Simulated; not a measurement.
## SiO2 (P3_221): Si_i (6-fold void), q = 0

Aim: the structure, spin and electronic states of Si_i (6-fold void) in SiO2 (P3_221) with charge 0. The model is a cell of 72 host atoms with 1 Si put in.

Method: plane-wave PAW DFT, PBEsol; relaxation and single points of a defect supercell.

### 1. Starting point

The cell holds 73 atoms: 25 Si and 48 O. Its edges and angles: a = 9.896 Å, b = 9.896 Å, c = 10.882 Å, α = 90.0°, β = 90.0°, γ = 120.0°. It derives from SiO2 (space group P3_221). Nearest the centre at fractional (0.463, 0.173, 0.405): Si73 at 0.00 Å, O9 at 2.18 Å, Si3 at 2.18 Å, O17 at 2.19 Å, O40 at 2.19 Å, O23 at 2.19 Å, O7 at 2.37 Å, O43 at 2.63 Å.

Coordinates:

```xyz
73
Lattice="9.8965 0.0000 0.0000 -4.9482 8.5706 0.0000 0.0000 0.0000 10.8825" Properties=species:S:1:pos:R:3 pbc="T T T"
Si   -1.1635    2.0152    1.8137
Si    1.3106    2.2701    0.0000
Si    2.3270    0.0000    3.6275
O    -1.0939    3.1405    2.9817
O     0.7926    3.6624    4.7954
O     0.3013    1.7677    1.1679
O     1.3802    1.1448    4.2733
O     2.7754    2.5176    0.6458
O     3.2668    0.6229    2.4595
Si   -1.1635    2.0152    7.2550
Si    1.3106    2.2701    5.4412
Si    2.3270    0.0000    9.0687
O    -1.0939    3.1405    8.4229
O     0.7926    3.6624   10.2367
O     0.3013    1.7677    6.6092
O     1.3802    1.1448    9.7145
O     2.7754    2.5176    6.0870
O     3.2668    0.6229    7.9008
Si   -3.6376    6.3005    1.8137
Si   -1.1635    6.5554    0.0000
Si   -0.1471    4.2853    3.6275
O    -3.5680    7.4258    2.9817
O    -1.6815    7.9477    4.7954
O    -2.1728    6.0530    1.1679
O    -1.0939    5.4301    4.2733
O     0.3013    6.8029    0.6458
O     0.7926    4.9082    2.4595
Si   -3.6376    6.3005    7.2550
Si   -1.1635    6.5554    5.4412
Si   -0.1471    4.2853    9.0687
O    -3.5680    7.4258    8.4229
O    -1.6815    7.9477   10.2367
O    -2.1728    6.0530    6.6092
O    -1.0939    5.4301    9.7145
O     0.3013    6.8029    6.0870
O     0.7926    4.9082    7.9008
Si    3.7848    2.0152    1.8137
Si    6.2589    2.2701    0.0000
Si    7.2752    0.0000    3.6275
O     3.8543    3.1405    2.9817
O     5.7409    3.6624    4.7954
O     5.2495    1.7677    1.1679
O     6.3284    1.1448    4.2733
O     7.7236    2.5176    0.6458
O     8.2150    0.6229    2.4595
Si    3.7848    2.0152    7.2550
Si    6.2589    2.2701    5.4412
Si    7.2752    0.0000    9.0687
O     3.8543    3.1405    8.4229
O     5.7409    3.6624   10.2367
O     5.2495    1.7677    6.6092
O     6.3284    1.1448    9.7145
O     7.7236    2.5176    6.0870
O     8.2150    0.6229    7.9008
Si    1.3106    6.3005    1.8137
Si    3.7848    6.5554    0.0000
Si    4.8011    4.2853    3.6275
O     1.3802    7.4258    2.9817
O     3.2668    7.9477    4.7954
O     2.7754    6.0530    1.1679
O     3.8543    5.4301    4.2733
O     5.2495    6.8029    0.6458
O     5.7409    4.9082    2.4595
Si    1.3106    6.3005    7.2550
Si    3.7848    6.5554    5.4412
Si    4.8011    4.2853    9.0687
O     1.3802    7.4258    8.4229
O     3.2668    7.9477   10.2367
O     2.7754    6.0530    6.6092
O     3.8543    5.4301    9.7145
O     5.2495    6.8029    6.0870
O     5.7409    4.9082    7.9008
Si    3.7237    1.4855    4.4089
```

Known beforehand: the electronic dielectric constant, (2.49, 2.49, 2.52), and the static one, (4.63, 4.63, 4.85), from a response run on this crystal (DFPT, PBEsol) at that run's own cell.

The cell's shortest repeat is 9.9 Å.

### 2. Relaxing the atoms, PBEsol

Each atom starts 0.05 Å or so off its site in a random direction. Forces are taken at one point at (¼, ¼, ¼).

The input, q0.relax/input.yaml:

```yaml
crystal:
  lattice:
    - [4.94823701, 0.0, 0.0]
    - [-2.4741185, 4.28529895, 0.0]
    - [0.0, 0.0, 5.44124108]
  atoms:
    - { symbol: Si, position: [0.0, 0.47026278, 0.33333333] }
    - { symbol: Si, position: [0.52973722, 0.52973722, 0.0] }
    - { symbol: Si, position: [0.47026278, 0.0, 0.66666667] }
    - { symbol: O, position: [0.14535761, 0.73286517, 0.54798097] }
    - { symbol: O, position: [0.58750755, 0.85464239, 0.8813143] }
    - { symbol: O, position: [0.26713483, 0.41249245, 0.21464764] }
    - { symbol: O, position: [0.41249245, 0.26713483, 0.78535236] }
    - { symbol: O, position: [0.85464239, 0.58750755, 0.1186857] }
    - { symbol: O, position: [0.73286517, 0.14535761, 0.45201903] }
  supercell: [2, 2, 2]
  defects:
    - { interstitial: { symbol: Si, position: [0.462931, 0.173328, 0.405135] } }
basis:
  ecutwfc: 420
  xc_grid: 2
hamiltonian:
  xc: pbesol
  pseudopotentials: { kind: paw, paw: { folder: soft_1 }, xc_functional: pbe }
kpoints:
  mp_grid: { grid: [1, 1, 1], shift: [0.25, 0.25, 0.25] }
scf:
  occupations: { method: fixed }
  max_iter: 100
output:
  forces: true
  charged_corrections: { epsilon: [2.49, 2.49, 2.52], static_epsilon: [4.63, 4.63, 4.85] }
relax:
  f_tol: 0.02
  max_steps: 80
  random_displacement: { amplitude: 0.05, seed: 8655 }
checkpoint:
  write: "../q0.relax.run"
  compress: false
  write_wavefunctions: true
  write_every: 100000
```

Started as:

```sh
$ dft run input.yaml --threads 4 --pin off --max-ram 7536MiB --backend cpu --events-out ev --progress --plain --runs-dir out
```

Numbers of over 12 decimals in the logs are rounded to 6 here.

The log of the run:

```text
[... repeated set-up lines and file paths are left out, and long positions are rounded to six places ...]
Engine: dft, x86_64-unknown-linux-gnu
Pseudopotentials: kind: paw
Pseudopotential: Si, paw, valence charge 4, recommended cutoff 420 eV (normal), soft_1/Si.paw
Pseudopotential: O, paw, valence charge 6, recommended cutoff 420 eV (normal), soft_1/O.paw
Functional definition: PBEsol
  exchange = pbesol_x
  correlation = pbesol_c
Crystal: 73 atoms, lattice volume = 923.038 Å³
Basis set: ecut = 420 eV, 18049 PW (Γ), exchange–correlation on 144×144×150 points (8 copies of the dense FFT grid, shifted against one another)
Bands: 267, of which v1, the nominal top of the filled ones, is band 194 counted from 1 (193 counted from 0)
Symmetry: 1 space group operations
k-points: 1
Non-local potential: Si, projectors of the file, l = 0: 2, l = 1: 2, l = 2: 1
Non-local potential: O, projectors of the file, l = 0: 2, l = 1: 2, l = 2: 1
PAW form: soft (Blöchl's): semilocal exchange-correlation on the pseudo side does not see the compensation charge
PAW frozen core: Si, regenerated for the run's functional, and the local potential with it (the file was generated under x = pbe(κ = 0.804, μ = 0.219515), c = pbe(β = 0.066725))
PAW frozen core: O, regenerated for the run's functional, and the local potential with it (the file was generated under x = pbe(κ = 0.804, μ = 0.219515), c = pbe(β = 0.066725))
PAW one-centre angular grid: Si, 110 points (default); XC on 64 Gauss nodes
PAW one-centre angular grid: O, 110 points (default); XC on 64 Gauss nodes
Initial density: superposition of atomic densities (chi_scale 0.1, normalization cell, long waves kept (reshape's long-wave potential 0.32 eV rms))
Initial wavefunctions: pseudopotential atomic-orbital guess
Functional: x = pbesol(κ = 0.804, μ = 0.123457), c = pbesol(β = 0.046)
SCF iter   1: F=—  HF=-42563.883029 eV  |F-HF|=—  |Δ(HF+E_count)|=         —  Δρ=1.20e-1  dr2=1.25e2  ethr=3.10e-3  ⟨swp⟩=5.0  Hψ=884  notcnv=0  defer=68
preconditioner: auto → Resta (q_TF=auto, 2.361 Å⁻¹)  ε∞=2.9  [insulator: Δε(μ)=1.791 eV  Ē_g=17.474 eV  n_scr=212 (ndim 8)  ℏωp=24.0 eV  f_vac=0.005  ε∞_Penn≈2.9]
SCF iter   2: F=—  HF=-42530.050806 eV  |F-HF|=—  |Δ(HF+E_count)|=    3.38e1  Δρ=4.27e-2  dr2=8.68e0  ethr=3.10e-3  ⟨swp⟩=4.0  Hψ=625  notcnv=0  defer=71
SCF iter   3: F=—  HF=-42528.644928 eV  |F-HF|=—  |Δ(HF+E_count)|=    1.41e0  Δρ=1.99e-2  dr2=2.28e0  ethr=2.24e-3  ⟨swp⟩=3.0  Hψ=206  notcnv=0  defer=71
SCF iter   4: F=—  HF=-42528.543027 eV  |F-HF|=—  |Δ(HF+E_count)|=   1.02e-1  Δρ=3.24e-3  dr2=9.45e-2  ethr=5.88e-4  ⟨swp⟩=4.0  Hψ=450  notcnv=0  defer=71
SCF iter   5: F=—  HF=-42528.571899 eV  |F-HF|=—  |Δ(HF+E_count)|=   2.89e-2  Δρ=2.46e-3  dr2=4.66e-2  ethr=2.44e-5  ⟨swp⟩=4.0  Hψ=399  notcnv=0  defer=71
SCF iter   6: F=—  HF=-42528.572300 eV  |F-HF|=—  |Δ(HF+E_count)|=   4.01e-4  Δρ=5.19e-4  dr2=2.92e-3  ethr=1.20e-5  ⟨swp⟩=3.0  Hψ=398  notcnv=0  defer=71
SCF iter   7: F=—  HF=-42528.574792 eV  |F-HF|=—  |Δ(HF+E_count)|=   2.49e-3  Δρ=3.33e-4  dr2=9.14e-4  ethr=7.51e-7  ⟨swp⟩=2.0  Hψ=462  notcnv=0  defer=71
SCF iter   8: F=—  HF=-42528.575186 eV  |F-HF|=—  |Δ(HF+E_count)|=   3.94e-4  Δρ=1.09e-4  dr2=8.61e-5  ethr=2.36e-7  ⟨swp⟩=2.0  Hψ=395  notcnv=0  defer=71
SCF iter   9: F=-42528.575243 eV  HF=-42528.575230 eV  |F-HF|=1.22e-5  |Δ(HF+E_count)|=   4.47e-5  Δρ=2.80e-5  dr2=7.77e-6  ethr=2.58e-9  ⟨swp⟩=4.0  Hψ=1028  notcnv=0
SCF 1 converged in 9 iterations: F = -42528.575243 eV  dr2 = 7.77e-6
  greatest PAW one-centre occupation: 0.869 electrons in one spin orbital (limit 2), on the O atom at site 6 (counted from 0), in its partial waves of l = 0
relax step   1: F+E_penalty+E_count = -42528.57524252 eV  Δ(F+E_penalty+E_count) = +0.000e0 eV  max|allowed force component| = 5.884e0 eV/Å  Δτ_max = 0.0000 Å  (9 SCF iters, dr2 threshold 1.00e-5 eV, accepted)
[... the SCF cycles and remarks between the steps are left out from here to the last step ...]
relax step   2: F+E_penalty+E_count = -42531.77646191 eV  Δ(F+E_penalty+E_count) = -3.201e0 eV  max|allowed force component| = 3.167e0 eV/Å  Δτ_max = 0.1427 Å  (6 SCF iters, dr2 threshold 1.00e-4 eV, accepted)
relax step   3: F+E_penalty+E_count = -42534.08437356 eV  Δ(F+E_penalty+E_count) = -2.308e0 eV  max|allowed force component| = 1.060e0 eV/Å  Δτ_max = 0.1963 Å  (6 SCF iters, dr2 threshold 1.00e-4 eV, accepted)
relax step   4: F+E_penalty+E_count = -42534.60911913 eV  Δ(F+E_penalty+E_count) = -5.247e-1 eV  max|allowed force component| = 1.214e0 eV/Å  Δτ_max = 0.2000 Å  (6 SCF iters, dr2 threshold 1.00e-4 eV, accepted)
relax step   5: F+E_penalty+E_count = -42534.79092814 eV  Δ(F+E_penalty+E_count) = -1.818e-1 eV  max|allowed force component| = 4.698e-1 eV/Å  Δτ_max = 0.0799 Å  (5 SCF iters, dr2 threshold 1.00e-4 eV, accepted)
relax step   6: F+E_penalty+E_count = -42534.90961193 eV  Δ(F+E_penalty+E_count) = -1.187e-1 eV  max|allowed force component| = 3.504e-1 eV/Å  Δτ_max = 0.2000 Å  (7 SCF iters, dr2 threshold 3.30e-5 eV, accepted)
relax step   7: F+E_penalty+E_count = -42534.83616872 eV  Δ(F+E_penalty+E_count) = +7.344e-2 eV  max|allowed force component| = 3.504e-1 eV/Å  Δτ_max = 0.2000 Å  (7 SCF iters, dr2 threshold 1.84e-5 eV, rejected (line search))
relax step   8: F+E_penalty+E_count = -42534.91923982 eV  Δ(F+E_penalty+E_count) = -9.628e-3 eV  max|allowed force component| = 4.154e-1 eV/Å  Δτ_max = 0.1000 Å  (10 SCF iters, accepted)
relax step   9: F+E_penalty+E_count = -42534.85270348 eV  Δ(F+E_penalty+E_count) = +6.654e-2 eV  max|allowed force component| = 8.369e-1 eV/Å  Δτ_max = 0.1000 Å  (6 SCF iters, dr2 threshold 9.60e-5 eV, rejected (line search))
relax step  10: F+E_penalty+E_count = -42534.95388069 eV  Δ(F+E_penalty+E_count) = -3.464e-2 eV  max|allowed force component| = 8.339e-2 eV/Å  Δτ_max = 0.0500 Å  (9 SCF iters, accepted)
relax step  11: F+E_penalty+E_count = -42534.95638464 eV  Δ(F+E_penalty+E_count) = -2.504e-3 eV  max|allowed force component| = 6.808e-2 eV/Å  Δτ_max = 0.0227 Å  (7 SCF iters, dr2 threshold 4.35e-7 eV, accepted)
SCF iter   1: F=—  HF=-42534.960795 eV  |F-HF|=—  |Δ(HF+E_count)|=         —  Δρ=9.20e-4  dr2=5.40e-3  ethr=1.42e-5  ⟨swp⟩=6.0  Hψ=533  notcnv=0  defer=71
SCF iter   2: F=—  HF=-42534.959316 eV  |F-HF|=—  |Δ(HF+E_count)|=   1.48e-3  Δρ=4.95e-4  dr2=1.60e-3  ethr=1.39e-6  ⟨swp⟩=2.0  Hψ=370  notcnv=0  defer=71
SCF iter   3: F=—  HF=-42534.958914 eV  |F-HF|=—  |Δ(HF+E_count)|=   4.03e-4  Δρ=2.27e-4  dr2=3.35e-4  ethr=4.13e-7  ⟨swp⟩=2.0  Hψ=351  notcnv=0  defer=71
SCF iter   4: F=—  HF=-42534.958842 eV  |F-HF|=—  |Δ(HF+E_count)|=   7.18e-5  Δρ=4.99e-5  dr2=1.18e-5  ethr=8.63e-8  ⟨swp⟩=2.0  Hψ=351  notcnv=0  defer=66
SCF iter   5: F=—  HF=-42534.957858 eV  |F-HF|=—  |Δ(HF+E_count)|=   9.84e-4  Δρ=2.16e-5  dr2=3.32e-6  ethr=3.04e-9  ⟨swp⟩=2.0  Hψ=381  notcnv=0  defer=66
SCF iter   6: F=—  HF=-42534.957857 eV  |F-HF|=—  |Δ(HF+E_count)|=   5.46e-7  Δρ=7.88e-6  dr2=4.53e-7  ethr=8.55e-10  ⟨swp⟩=2.0  Hψ=395  notcnv=0  defer=66
SCF iter   7: F=-42534.957857 eV  HF=-42534.957857 eV  |F-HF|=4.01e-8  |Δ(HF+E_count)|=   1.13e-8  Δρ=2.14e-6  dr2=3.40e-8  ethr=2.58e-11  ⟨swp⟩=5.0  Hψ=962  notcnv=0
SCF 12 converged in 7 iterations: F = -42534.957857 eV  dr2 = 3.40e-8
relax step  12: F+E_penalty+E_count = -42534.95785737 eV  Δ(F+E_penalty+E_count) = -1.473e-3 eV  max|allowed force component| = 1.807e-2 eV/Å  Δτ_max = 0.0210 Å  (7 SCF iters, accepted)
NSCF: frozen V_eff on 1 k-points
the band table was solved once a step of the walk had ended and its energy, with any forces and stress, was formed, with the checks that follow a solve (1422 applications of the Hamiltonian). They found nothing against the state; [...]
SCF converged after 7 iterations
Free energy (F): -42534.957857 eV
Harris-Foulkes:  -42534.957857 eV  (|F-HF|=4.01e-8)
Internal energy: -42534.957857 eV  (E = F + TS)
E sigma→0 (E₀):  -42534.957857 eV
Fermi energy:    5.412559 eV
--- Per-component energies (eV) ---
  E_band       = -1630.803822
  E_kinetic    = 9334.620361
  E_local      = -23278.229386  (includes V_loc(G=0)·N_el)
  E_nonlocal   = 3081.764764
  E_hartree    = 8499.779895
  E_xc         = -4818.437108
  E_vxc        = -5584.934326  (∫ρ·V_xc dr)
  E_paw        = -20029.371440  (= ΣΔE_a)
  E_vpaw       = -2183.624745  (= ΣTr[D̂ρ^β])
  E_aug_tail   = 0.039861  (compensation charges beyond the density's cutoff)
  E_ewald      = -15327.607643
  E_core_change = 2.482837  (= ΣΔE_core)
  E_smearing   = -0.000000  (= −TS)
  E_closure    = -0.000000  (closes the sum)
  Σ components = -42534.957857   (vs F -42534.957857, Δ=0.00e0)
--- Forces (eV/Å), atoms counted from 1 ---
  atom   1  Si     0.00219089    -0.00332849     0.00272900
  atom   2  Si    -0.00106090     0.00204484     0.00454257
  atom   3  Si    -0.00233622    -0.01405966    -0.00897921
  [... 3 atoms left out ...]
  atom   7  O      0.00164013     0.00212258     0.00246689
  [... 1 atom left out ...]
  atom   9  O     -0.00953665    -0.00914868    -0.00088773
  [... 7 atoms left out ...]
  atom  17  O     -0.00424934     0.00403671    -0.00473894
  [... 5 atoms left out ...]
  atom  23  O      0.00076316    -0.01287752     0.00396206
  [... 13 atoms left out ...]
  atom  37  Si    -0.00666615    -0.01020316     0.00756652
  [... 2 atoms left out ...]
  atom  40  O     -0.00504164     0.00563699    -0.00409296
  [... 2 atoms left out ...]
  atom  43  O      0.00995161    -0.01263185    -0.00540017
  [... 7 atoms left out ...]
  atom  51  O      0.00829986     0.00239408     0.00603522
  [... 21 atoms left out ...]
  atom  73  Si    -0.00331120     0.00703468     0.00545795
  max |Σ_I F_I| component: 2.03e-5 eV/Å
--- Band table (eV) ---
  k-point 0: bands = ["-16.9418", "-16.7920", "-16.5305", "-16.4086", [... 259 left out ...] "14.0609", "14.1353", "14.1750", "14.2233"]
--- Relaxed structure (12 steps of the walk, 10 accepted, 0 SCFs on fresh bases) ---
  F+E_penalty+E_count = -42534.95785737 eV   max|allowed force component| = 1.807e-2 eV/Å
  atoms:
    - { symbol: Si, position: [-0.004326, 0.227413, 0.162580] }
    - { symbol: Si, position: [0.266912, 0.273527, -0.003989] }
    - { symbol: Si, position: [0.248331, 0.012770, 0.336751] }
    [... 3 atoms left out ...]
    - { symbol: O, position: [0.167631, 0.107628, 0.406182] }
    [... 1 atom left out ...]
    - { symbol: O, position: [0.335906, 0.072708, 0.196044] }
    [... 7 atoms left out ...]
    - { symbol: O, position: [0.424299, 0.273385, 0.550536] }
    [... 5 atoms left out ...]
    - { symbol: O, position: [0.275612, 0.902598, 0.438412] }
    [... 13 atoms left out ...]
    - { symbol: Si, position: [0.488797, 0.232394, 0.154318] }
    [... 2 atoms left out ...]
    - { symbol: O, position: [0.575116, 0.348855, 0.282159] }
    [... 2 atoms left out ...]
    - { symbol: O, position: [0.723771, 0.126994, 0.393714] }
    [... 7 atoms left out ...]
    - { symbol: O, position: [0.663589, 0.236310, 0.636643] }
    [... 21 atoms left out ...]
    - { symbol: Si, position: [0.499845, 0.200240, 0.416292] }
```

The job ended after 2 min (4 threads of Intel Xeon Platinum 8259CL at 2.50GHz (Skylake/Cascade Lake), shared host; peak memory 1.6 GiB).

Relaxation path:

| step | energy less that of the first step (eV) | largest force component (eV/Å) |
| --- | --- | --- |
| 1 | 0.0000 | 5.8838 |
| 2 | -3.2012 | 3.1668 |
| 3 | -5.5091 | 1.0603 |
| 4 | -6.0339 | 1.2141 |
| 5 | -6.2157 | 0.4698 |
| 6 | -6.3344 | 0.3504 |
| 7 | -6.2609 | 0.3504 |
| 8 | -6.3440 | 0.4154 |
| 9 | -6.2775 | 0.8369 |
| 10 | -6.3786 | 0.0834 |
| 11 | -6.3811 | 0.0681 |
| 12 | -6.3826 | 0.0181 |

Relaxation steps 7, 9 were tried and not accepted.

The atoms that moved most (Å, from the sites as typed, ahead of the random displacement, the mean shift of all atoms taken out):

| atom | dx | dy | dz | length |
| --- | --- | --- | --- | --- |
| O9 | -0.305 | 0.003 | -0.323 | 0.444 |
| O51 | 0.145 | 0.261 | 0.323 | 0.439 |
| O7 | -0.257 | -0.219 | 0.150 | 0.370 |
| O41 | 0.313 | 0.113 | -0.153 | 0.366 |
| Si73 | 0.229 | 0.234 | 0.125 | 0.350 |
| O8 | -0.048 | 0.238 | -0.017 | 0.243 |
| O49 | -0.189 | 0.150 | 0.019 | 0.242 |
| O23 | -0.060 | -0.209 | -0.021 | 0.218 |

The largest force component ends at 0.0181 eV/Å, within the tolerance of 0.02 eV/Å. The energy fell by 6.38 eV, counted from the randomly displaced start.

Neighbours of Si73 at the end:

| atom | distance (Å) |
| --- | --- |
| O40 | 1.937 |
| O17 | 1.939 |
| Si47 | 2.399 |
| Si3 | 2.402 |
| O43 | 2.665 |
| O23 | 2.669 |
| O9 | 2.815 |
| O51 | 2.815 |

Among the atoms that came to bonding distance: Si47–Si73 2.40 Å (from 2.85).

[end of part 1 of 2]

[Logs are printed without paths, hosts, clocks, repeated set-up lines and the standing remarks that a program may print on its own settings, such as how far it seeks lower states.]

[Hosts, paths, dates, database ids (printed as entryN), source tags and the programs' standing remarks are cut or masked in the printed files.]

[A defect's name tells the site on which it was built; relaxed atoms can leave that site.]

[For some hosts the program warned that the k-mesh of the response run may be too coarse for force constants and the static dielectric constant; such warnings are not shown here.]
